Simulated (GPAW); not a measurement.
## A GW chain in GPAW: NaYS2 (R-3m)

Wanted: ground state, empty states, screening and self-energy for NaYS2 (R-3m).

Main program and level: GPAW 26.7.0; LDA and many-body steps on it, plane waves.

## Step 1: Set-up

Symmetry: R-3m, No. 166, trigonal system. The conventional cell has a = 3.960 Å, b = 3.960 Å, c = 19.867 Å, α = 90.00°, β = 90.00°, γ = 120.00°. Nearest to Na lie 6 S at 2.91 Å. Nearest to Y lie 6 S at 2.74 Å. S has 3 Y at 2.74 Å and 3 Na at 2.91 Å nearest. Farther neighbours and most contacts between anions are not listed.

The cell and positions come from the Crystallography Open Database and are kept as given unless a step says otherwise.

## Step 2: Ground state

This step: GPAW 26.7.0; DFT, LDA, plane waves, PAW.

The ground-state density comes first.

run.py

```python
import json
import numpy as np
from gpaw.mpi import world
from ase import Atoms
from gpaw import GPAW, PW, FermiDirac

atoms = Atoms(['Na', 'Y', 'S', 'S'],
    cell=[[1.9802000000, 1.1432690030, 6.6223333333],
      [-1.9802000000, 1.1432690030, 6.6223333333],
      [0.0000000000, -2.2865380061, 6.6223333333]],
    scaled_positions=[[0.0000000000, 0.0000000000, 0.0000000000],
      [0.5000000000, 0.5000000000, 0.5000000000],
      [0.2426000000, 0.2426000000, 0.2426000000],
      [0.7574000000, 0.7574000000, 0.7574000000]],
    pbc=(True, True, True))
calc = GPAW(mode=PW(450),
    xc='LDA',
    kpts={'size': (8, 8, 8), 'gamma': True},
    occupations=FermiDirac(0.001),
    nbands=-8,
    convergence={'density': 1e-6, 'bands': -3},
    maxiter=100,
    txt='gs.txt')
atoms.calc = calc
res = {'energy': atoms.get_potential_energy()}
kpts = calc.get_ibz_k_points()
res['kpts'] = kpts
res['eigenvalues'] = [calc.get_eigenvalues(kpt=k) for k in range(len(kpts))]
res['n_electrons'] = calc.get_number_of_electrons()
calc.write('gs.gpw')

if world.rank == 0:
    with open('result.json', 'w') as f:
        json.dump(res, f, default=lambda x: x.tolist())
```

On the command line:

```bash
$ mpirun -n 4 gpaw python run.py
```

Numbers of over 12 decimals in the logs are rounded to 6 here.

The program printed:

```text
__  _  _
 | _ |_)|_||  |
 |__||  | ||/\| - 26.7.0

Input parameters:
  mode=PW(ecut=450.000000),
  convergence={'density': 1e-06, 'bands': -3},
  kpts=MonkhorstPack(size=(8, 8, 8), gamma=True),
  maxiter=100,
  nbands=-8,
  occupations=Occupations(name='fermi-dirac', width=0.001, fixmagmom=False),
  xc=XC(name='LDA')
  [... matrices ...]
Diagonalizing LCAO Hamiltonian
Converting LCAO to pw mode

       S

       Y

       S

       Na

Atoms  # Å, Bohr magnetons
|   | symbol |         x |         y |         z |    initial magnetic moments |
| 0 |     Na |  0.000000 |  0.000000 |  0.000000 | ( 0.0000,  0.0000,  0.0000) |
| 1 |      Y |  0.000000 | -0.000000 |  9.933500 | ( 0.0000,  0.0000,  0.0000) |
| 2 |      S | -0.000000 | -0.000000 |  4.819734 | ( 0.0000,  0.0000,  0.0000) |
| 3 |      S |  0.000000 | -0.000000 | 15.047266 | ( 0.0000,  0.0000,  0.0000) |

Unit cell  # Å
| periodic |         x |         y |        z |  lengths |    angles |
|      yes |  1.980200 |  1.143269 | 6.622333 | 7.005966 | 32.836241 |
|      yes | -1.980200 |  1.143269 | 6.622333 | 7.005966 | 32.836241 |
|      yes |  0.000000 | -2.286538 | 6.622333 | 7.005966 | 32.836241 |

Number of symmetries: 12
Symmetry operations  # r_c * U_cc + t_c -> r_c
|    | kind |            matrix            |
|  0 |  E   |  1, 0, 0,  0, 1, 0,  0, 0, 1 |
|  1 |  σ   |  1, 0, 0,  0, 0, 1,  0, 1, 0 |
|  2 |  σ   |  0, 1, 0,  1, 0, 0,  0, 0, 1 |
|  3 |  C3  |  0, 1, 0,  0, 0, 1,  1, 0, 0 |
|  4 |  C3  |  0, 0, 1,  1, 0, 0,  0, 1, 0 |
|  5 |  σ   |  0, 0, 1,  0, 1, 0,  1, 0, 0 |
|  6 |  C2  |  0, 0,-1,  0,-1, 0, -1, 0, 0 |
|  7 |  S6  |  0, 0,-1, -1, 0, 0,  0,-1, 0 |
|  8 |  S6  |  0,-1, 0,  0, 0,-1, -1, 0, 0 |
|  9 |  C2  |  0,-1, 0, -1, 0, 0,  0, 0,-1 |
| 10 |  C2  | -1, 0, 0,  0, 0,-1,  0,-1, 0 |
| 11 |  i   | -1, 0, 0,  0,-1, 0,  0, 0,-1 |

BZ-sampling:
  Number of BZ points: 512
  Number of IBZ points: 65

  Monkhorst-Pack size: [8, 8, 8]
  Monkhorst-Pack shift: [0.0625, 0.0625, 0.0625]

K-points  # in reciprocal-cell coordinates
|     |                                coordinates |     weight |
|   0 | (  0.00000000,   0.00000000,   0.00000000) | 0.00195312 |
|   1 | (  0.12500000,   0.00000000,  -0.12500000) | 0.01171875 |
|   2 | (  0.12500000,   0.00000000,   0.00000000) | 0.01171875 |
|   3 | (  0.12500000,   0.12500000,  -0.12500000) | 0.01171875 |
|   4 | (  0.12500000,   0.12500000,   0.00000000) | 0.01171875 |
|   5 | (  0.12500000,   0.12500000,   0.12500000) | 0.00390625 |
|   6 | (  0.25000000,  -0.12500000,  -0.12500000) | 0.01171875 |
|   7 | (  0.25000000,   0.00000000,  -0.25000000) | 0.01171875 |
|   8 | (  0.25000000,   0.00000000,  -0.12500000) | 0.02343750 |
|   9 | (  0.25000000,   0.00000000,   0.00000000) | 0.01171875 |
| ... |                                            |            |
|  64 | (  0.50000000,   0.50000000,   0.50000000) | 0.00195312 |

Plane wave coefficients: 1966
Cutoff: 450.000000 eV

Spin-components: 1 (collinear spins)
Bands:           23
Projectors:      21
Spin-degeneracy: 2
Datatype:        complex128

  Storage: CPU
  Wave functions: 46_046_000 bytes (11_511_500 per core)
  Projectors: 58_058_000 bytes (14_514_500 per core)
  [... matrices ...]
Parallelization:
  kpt:    4
  domain: 1
  band:   1

Density:
  Valence electrons: 30.0
  Components: 1
  Grid points: [35 35 35]
  Charge: 0.0  # |e|

Potential:
  Grid points: [35 35 35]

species:
  Na:
    name:    Sodium
    Z:       11.0
    valence: 7
    core:    4
    charge:  0.0  # [|e|]
    compensation charges:
      type: gauss
      rc: 0.37  # [Å]
      lmax: 2
    cutoffs:
      filter: 2.17  # [Å]
      core: 2.59  # [Å]
    projectors
    | kind |    occ | energy [eV] | rcut [Å] |
    |   3s |  1.000 |      -2.819 |    1.201 |
    |   2p |  6.000 |     -28.826 |    1.217 |
    |   3p |  0.000 |      -0.774 |    1.217 |
    |    s |        |      24.392 |    1.201 |
    |    d |        |       0.000 |    1.238 |

    Using partial waves for Na as LCAO basis

  Y:
    name:    Yttrium
    Z:       39.0
    valence: 11
    core:    28
    charge:  0.0  # [|e|]
    compensation charges:
      type: gauss
      rc: 0.40  # [Å]
      lmax: 2
    cutoffs:
      filter: 2.39  # [Å]
      core: 1.70  # [Å]
    projectors
    | kind |    occ | energy [eV] | rcut [Å] |
    |   4s |  2.000 |     -47.976 |    1.328 |
    |   5s |  2.000 |      -4.228 |    1.328 |
    |   4p |  6.000 |     -27.951 |    1.318 |
    |   5p |  0.000 |      -1.496 |    1.318 |
    |   4d |  1.000 |      -2.645 |    1.286 |
    |    d |        |      24.567 |    1.286 |

    Using partial waves for Y as LCAO basis

  S:
    name:    Sulfur
    Z:       16.0
    valence: 6
    core:    10
    charge:  0.0  # [|e|]
    compensation charges:
      type: gauss
      rc: 0.24  # [Å]
      lmax: 2
    cutoffs:
      filter: 1.77  # [Å]
      core: 1.66  # [Å]
    projectors
    | kind |    occ | energy [eV] | rcut [Å] |
    |   3s |  2.000 |     -17.278 |    0.974 |
    |   3p |  4.000 |      -7.106 |    0.979 |
    |    s |        |       9.933 |    0.974 |
    |    p |        |      20.105 |    0.979 |
    |    d |        |       0.000 |    0.900 |

    Using partial waves for S as LCAO basis

Reference energy: -118035.762854  # eV

eigensolver:
  PPCG
  Converge bands: -3
  niter=2

density mixing:
  MSR1-Mixer
  Pratt-step length: 0.05
  Maximum mixing coefficient: 0.75
  Old densities: 10
  SVD Regularization: 0.005
  Good broyden scale: 1.0
  Trust region scale: 1.0
  Backstep threshold: 4.0
  History deletion threshold: 6.0
  Fourier metric: weight=20.0, sigma=0.015

occupation numbers:
  Fermi-Dirac:
    width: 0.0010  # eV

poisson solver:
  ecut: 3600.000000  # eV

xc functional:
  name: None

Initialization done in: 2.536 s

convergence criteria:
- Maximum integral of absolute [dens]ity change: 1e-06 electrons / valence electron
- Maximum [total energy] change in last 3 cyles: 0.0005 eV / valence electron
- Maximum integral of absolute [eigenst]ate change: 4e-08 eV^2 / valence electron
maximum number of iterations: 100

SCF iterations
|iter     |     time |      energy | eigst |  dens |
|iter:   1|  |  -24.417797 | +0.60 |       |
|iter:   2|  |  -24.257887 | -0.77 | -1.10 |
|iter:   3|  |  -23.705641 | -0.78 | -1.14 |
|iter:   4|  |  -23.703102 | -1.80 | -1.69 |
|iter:   5|  |  -23.702026c| -2.46 | -2.06 |
|iter:   6|  |  -23.699763c| -2.97 | -2.31 |
|iter:   7|  |  -23.699775c| -4.55 | -3.43 |
|iter:   8|  |  -23.699776c| -5.75 | -3.87 |
|iter:   9|  |  -23.699776c| -6.86 | -4.81 |
|iter:  10|  |  -23.699776c| -7.50c| -5.35 |
|iter:  11|  |  -23.699776c| -8.10c| -6.13c|

Converged in 11 steps
SCF loop duration: 33.932 s (3.085 s/step)
Energy contributions relative to reference atoms: (reference = -118035.762854)
  [... matrices ...]
Energy contributions:
  Kinetic:          17.048823
  Coulomb:         -18.695093
  Zero:             -0.191964
  External:          0.000000
  Xc:              -21.861542
  Entropy:          -0.000000
  Spinorbit:         0.000000
  ----------------------------
  Free energy:     -23.699776
  Extrapolated:    -23.699776

dipole moment: (0.000000, 0.000000, -18.706707)  # |e|*Ang

Fermi level: 4.542
Eigenvalues  # (at kpt = [0.000, 0.000, 0.000])
| band index |      eig [eV] | occ [0-2] |
|          0 |       -37.794 |     2.000 |
|        ... |               |           |
|          7 |        -8.041 |     2.000 |
|          8 |        -7.079 |     2.000 |
|          9 |         0.100 |     2.000 |
|         10 |         1.850 |     2.000 |
|         11 |         1.850 |     2.000 |
|         12 |         3.313 |     2.000 |
|         13 |         3.468 |     2.000 |
|         14 |         3.468 |     2.000 |
|         15 |         6.825 |     0.000 |
|         16 |         6.825 |     0.000 |
|         17 |         7.244 |     0.000 |
|         18 |         7.358 |     0.000 |
|         19 |         8.746 |     0.000 |
|         20 |         9.204 |     0.000 |
|         21 |         9.204 |     0.000 |
|         22 |        12.618 |     0.000 |

Gap: 2.109 eV
Transition (v -> c):
  (s=0, k=0, n=14, [0.00, 0.00, 0.00]) -> (s=0, k=60, n=15, [0.50, 0.50, 0.00])
Direct/indirect transitions are different
Direct gap: 2.931 eV
Transition at: (s=0, k=60, n=14, [0.50, 0.50, 0.00])
# Writing to gs.gpw (mode='')
  [... matrices ...]
```

It took 38 s on 4 MPI ranks of Arm Neoverse V1, shared host; peak memory 0.97 GiB.

Numbers from this step:

* total energy: -23.70 eV
* gap: 2.109 eV
* k of the valence top: 0, 0, 0
* k of the conduction bottom: 0.5, 0.5, 0
* least direct gap: 2.931 eV

The gap is indirect, with the least direct gap 0.82 eV higher.

## Step 3: Empty states on the mesh, 4×4×4 mesh, 82 bands

The sums over transitions need many empty states on a uniform mesh; this step solves for them.

run.py

```python
import json
import numpy as np
from gpaw.mpi import world
from gpaw import GPAW

calc = GPAW('gs.gpw').fixed_density(kpts={'size': (4, 4, 4), 'gamma': True},
    nbands=95,
    convergence={'bands': 82},
    txt='nscf.txt')
calc.write('full.gpw', mode='all')
res = {}
kpts = calc.get_ibz_k_points()
res['kpts'] = kpts
res['eigenvalues'] = [calc.get_eigenvalues(kpt=k) for k in range(len(kpts))]
res['n_electrons'] = calc.get_number_of_electrons()

if world.rank == 0:
    with open('result.json', 'w') as f:
        json.dump(res, f, default=lambda x: x.tolist())
```

On the command line:

```bash
$ mpirun -n 4 gpaw python run.py
```

The program printed:

```text
Diagonalizing LCAO Hamiltonian
Converting LCAO to pw mode
convergence criteria:
- Maximum integral of absolute [eigenst]ate change: 4e-08 eV^2 / valence electron
maximum number of iterations: 100

SCF iterations
|iter     |     time |      energy | eigst |  dens |
|iter:   1|  |             | +3.73 |       |
|iter:   2|  |             | +2.52 |       |
|iter:   3|  |             | +1.37 |       |
[...]
|iter:  10|  |             | -6.14 |       |
|iter:  11|  |             | -6.77 |       |
|iter:  12|  |             | -7.46c|       |
SCF steps: 12
  __  _  _
 | _ |_)|_||  |
 |__||  | ||/\| - 26.7.0

Input parameters:
  mode=PW(ecut=450.000000),
  convergence={'bands': 82},
  gpts=array([35, 35, 35]),
  kpts=MonkhorstPack(size=(4, 4, 4), gamma=True),
  maxiter=100,
  nbands=95,
  occupations=Occupations(name='fermi-dirac', width=0.001, fixmagmom=False),
  parallel={},
  xc=XC(name='LDA')
# Writing to full.gpw (mode='all')
  [... matrices ...]

timing:  # [seconds]
  Total: 0.036  # ━━━━━━━━━━━━━━━━━━━━━━━━━━━━━━━━━━━━━━━━━━━━━━━━━━━━━━━━━━━
```

Run time: 39 s. Hardware: 4 MPI ranks; peak memory 1.1 GiB.

This step gave:

```yaml
gap: 2.109 eV
k_of_the_valence_top: 0, 0, 0
k_of_the_conduction_bottom: 0.5, 0.5, 0
least_direct_gap: 2.931 eV
k_points_computed: 13
lowest_point_of_the_top_converged_band_above_the_valence_top: 39.58 eV
```

On this mesh the gap is 2.109 eV.

## Step 4: Screening and self-energy, 4×4×4 mesh, 72 bands, screening to 50 eV

G0W0 replaces the xc potential by the self-energy, built once from these orbitals. Only a window of levels is corrected, while the sums run over the empty bands that the input names.

This step: G0W0 on LDA, plane waves, PAW.

run.py

```python
import json
import numpy as np
from gpaw.mpi import world
from gpaw.response.g0w0 import G0W0

gw = G0W0('full.gpw',
    filename='gw',
    kpts=[0, 10],
    bands=(13, 17),
    ecut=50,
    nbands=72,
    integrate_gamma='WS',
    ppa=True)
gw.calculate()
res = {mode: {k: v for k, v in r.items() if k != 'sigma_eskwn'}
       for mode, r in gw.all_results.items()}

if world.rank == 0:
    with open('result.json', 'w') as f:
        json.dump(res, f, default=lambda x: x.tolist())
```

On the command line:

```bash
$ mpirun -n 4 gpaw python run.py
```

The program printed:

```text
Using integrator: PointIntegrator
FrequencyGridDescriptor(from 0.000+0.000j to 0.000+27.211j eV, 2 points)
Nonperiodic BCs:  [False False False]
Using integrator: PointIntegrator
FrequencyGridDescriptor(from 0.000+0.000j to 0.000+27.211j eV, 2 points)
Nonperiodic BCs:  [False False False]
  ___  _ _ _
 |   || | | |
 | | || | | |
 |__ ||_____|
 |___|

BZ k-points: Symmetries present (total): 12

  [... matrices ...]
64 k-points: 4 x 4 x 4 Monkhorst-Pack grid + [1/8,1/8,1/8]
13 k-points in the irreducible part of the Brillouin zone
       k-points in crystal coordinates                weights
   0:     0.00000000    0.00000000    0.00000000          1/64
   1:     0.25000000    0.00000000   -0.25000000          6/64
   2:     0.25000000    0.00000000    0.00000000          6/64
   3:     0.25000000    0.25000000   -0.25000000          6/64
   4:     0.25000000    0.25000000    0.00000000          6/64
   5:     0.25000000    0.25000000    0.25000000          2/64
   6:     0.50000000    0.00000000    0.00000000          3/64
   7:     0.50000000    0.25000000   -0.25000000          6/64
   8:     0.50000000    0.25000000    0.00000000         12/64
   9:     0.50000000    0.25000000    0.25000000          6/64
          ...
  12:     0.50000000    0.50000000    0.50000000          1/64

Distributing spins, k-points and bands (1 x 2 x 4) over 4 processes
Number of blocks: 1

Quasi particle states:
k-points (IBZ indices): [0, 10]
Band range: (13, 17)
  [... matrices ...]
Computational parameters:
Plane wave cut-off: 50 eV
Number of bands: 72
Coulomb cutoff: None
Broadening: 0.1 eV

fxc modes: GW
Kernel: RPA
Using Godby-Needs plasmon-pole approximation:
  Fitting energy: i*E0, E0 = 1.000 Hartree
Summing all q:

Calculating screened Coulomb potential
No Coulomb truncation
FrequencyGridDescriptor(from 0.000+0.000j to 0.000+27.211j eV, 2 points)
Removing empty qpoint cache files...

Calculating chi0 body with:
    Ground state adapter containing:
    Number of spins: 1
    Number of kpoints: 64
    Number of irreducible kpoints: 13
    Number of completely occupied states: 15
    Number of partially occupied states: 15
    Occupied states memory: 9.813309 M / cpu

    Linear response parametrization:
    q_c: [0.0, 0.0, 0.0]
    Number of frequency points: 2
    Planewave cutoff: 50.0
    Number of bands: 72
    Number of planewaves: 61
    Broadening (eta): 1e-06
    comm.size: 4
    kncomm.size: 4
    blockcomm.size: 1

    Memory estimate of potentially large arrays:
        chi0_wGG: 0.113556 M / cpu
Integrating chi0 body.

Symmetries of q_c:
    Direct symmetries (Uq -> q): 12
    Indirect symmetries (TUq -> q): 0
In total 12 allowed symmetries.

  [... matrices ...]
13 groups of equivalent kpoints. 79.6875% reduction.

Integral kind: response function
Integrating chi0 head and wings.

Symmetries of q_c:
    Direct symmetries (Uq -> q): 12
    Indirect symmetries (TUq -> q): 0
In total 12 allowed symmetries.

  [... matrices ...]
13 groups of equivalent kpoints. 79.6875% reduction.

Integral kind: response function wings

Calculating chi0 body with:
    Ground state adapter containing:
    Number of spins: 1
    Number of kpoints: 64
    Number of irreducible kpoints: 13
    Number of completely occupied states: 15
    Number of partially occupied states: 15
    Occupied states memory: 9.813309 M / cpu

[... the further q-points ...]

Results:
f:      Occupation numbers
eps:     KS-eigenvalues [eV]
vxc:     KS vxc [eV]
exx:     Exact exchange [eV]
sigma:   Self-energies [eV]
dsigma:  Self-energy derivatives
Z:       Renormalization factors
qp:      QP-energies [eV]

k-point 0 (0): (0.000, 0.000, 0.000)                GW
band       f     eps     vxc     exx   sigma  dsigma       Z      qp
                                                                   GW
  13   1.000   3.468 -15.483 -18.123   2.367  -0.266   0.790   3.252
  14   1.000   3.468 -15.483 -18.123   2.367  -0.266   0.790   3.252
  15   0.000   6.825 -13.738  -7.838  -3.913  -0.239   0.807   8.429
  16   0.000   6.825 -13.738  -7.838  -3.913  -0.239   0.807   8.429

k-point 1 (10): (0.500, 0.500, 0.000)                GW
band       f     eps     vxc     exx   sigma  dsigma       Z      qp
                                                                   GW
  13   1.000   2.598 -14.623 -17.630   2.548  -0.273   0.785   2.237
  14   1.000   2.645 -14.869 -17.904   2.580  -0.272   0.786   2.287
  15   0.000   5.576 -11.888  -7.041  -3.361  -0.224   0.817   6.790
  16   0.000   8.537 -14.288  -8.053  -4.137  -0.246   0.803  10.222
```

It took 98 s on 4 MPI ranks; peak memory 2.1 GiB; 6.5 min of CPU time.

Numbers from this step:

- G0W0 gap on the points computed: 3.538 eV
- least direct G0W0 gap on the computed points: 4.503 eV
- Z at the valence top: 0.7899
- Z at the conduction bottom: 0.8172
- starting gap on the mesh: 2.109 eV
- k of the valence top: 0, 0, 0
- k of the conduction bottom: 0.5, 0.5, 0

The gap on the mesh goes from 2.11 eV to 3.54 eV, a correction of +1.43 eV.

Limits: finite bands, cutoff and mesh; no spin-orbit coupling. v1 is the top filled band, c1 the lowest empty one. Levels before and after the correction, in eV, zero at the valence-band top of each column:

|  | conduction bottom | valence top |
| --- | --- | --- |
| Kohn-Sham | 2.11 | 0.00 |
| G0W0 | 3.54 | 0.00 |

|  | level | energy (eV) |
| --- | --- | --- |
| Kohn-Sham | Γ v2-v1 | 0.000 |
| Kohn-Sham | Γ c1-c2 | 3.357 |
| Kohn-Sham | (0.5 0.5 0) v2 | -0.870 |
| Kohn-Sham | (0.5 0.5 0) v1 | -0.822 |
| Kohn-Sham | (0.5 0.5 0) c1 | 2.109 |
| Kohn-Sham | (0.5 0.5 0) c2 | 5.069 |
| G0W0 | Γ v2-v1 | 0.000 |
| G0W0 | Γ c1-c2 | 5.176 |
| G0W0 | (0.5 0.5 0) v2 | -1.016 |
| G0W0 | (0.5 0.5 0) v1 | -0.965 |
| G0W0 | (0.5 0.5 0) c1 | 3.538 |
| G0W0 | (0.5 0.5 0) c2 | 6.969 |

## Step 5: Where the time went

Times are wall times on 4 MPI ranks of Arm Neoverse V1, shared host, good to a factor of about two.

| step | time | share | memory (GiB) |
| --- | --- | --- | --- |
| ground state | 38 s | 22 % | 0.97 |
| empty states on the mesh | 39 s | 22 % | 1.1 |
| screening and self-energy | 98 s | 56 % | 2.1 |

## Step 6: Summary of results

```
LDA gap              : 2.11 eV, indirect
G0W0 gap on the mesh : 3.54 eV
GW settings          : 4×4×4 mesh, 72 bands, screening to 50 eV, Godby-Needs plasmon pole
known limits         : not at the basis limit; no spin-orbit coupling
```

In words: G0W0 moves the gap on the mesh from 2.11 eV to 3.54 eV (+1.43 eV), with Z of 0.79 and 0.82 at the edges. Only 2 of the mesh's irreducible points were corrected, so a valley elsewhere could overtake. The dearest step here is «screening and self-energy». Bands and cutoff are finite, so the gap is not at the basis limit. The miss can reach some tenths of an eV and take either sign; the mesh is an error of its own. These stock PAW sets were not made for GW. In the G0W0 run levels were corrected at 2 k points alone, so a gap called «on the mesh» is the least over those, and an edge elsewhere would be missed. The many-body steps are scalar-relativistic: spin-orbit coupling is not in them.

[Paths, hosts, dates, memory and timing lines, banners, echoed tables and standing remarks are left out of the program output.]

[Logs are printed without paths, hosts, clocks, repeated set-up lines and the standing remarks that a program may print on its own settings, such as how far it seeks lower states.]

[Runs of the session that timed out or met a known fault of the program may be left out.]

[Hosts, paths, dates, database ids (printed as entryN), source tags and the programs' standing remarks are cut or masked in the printed files.]
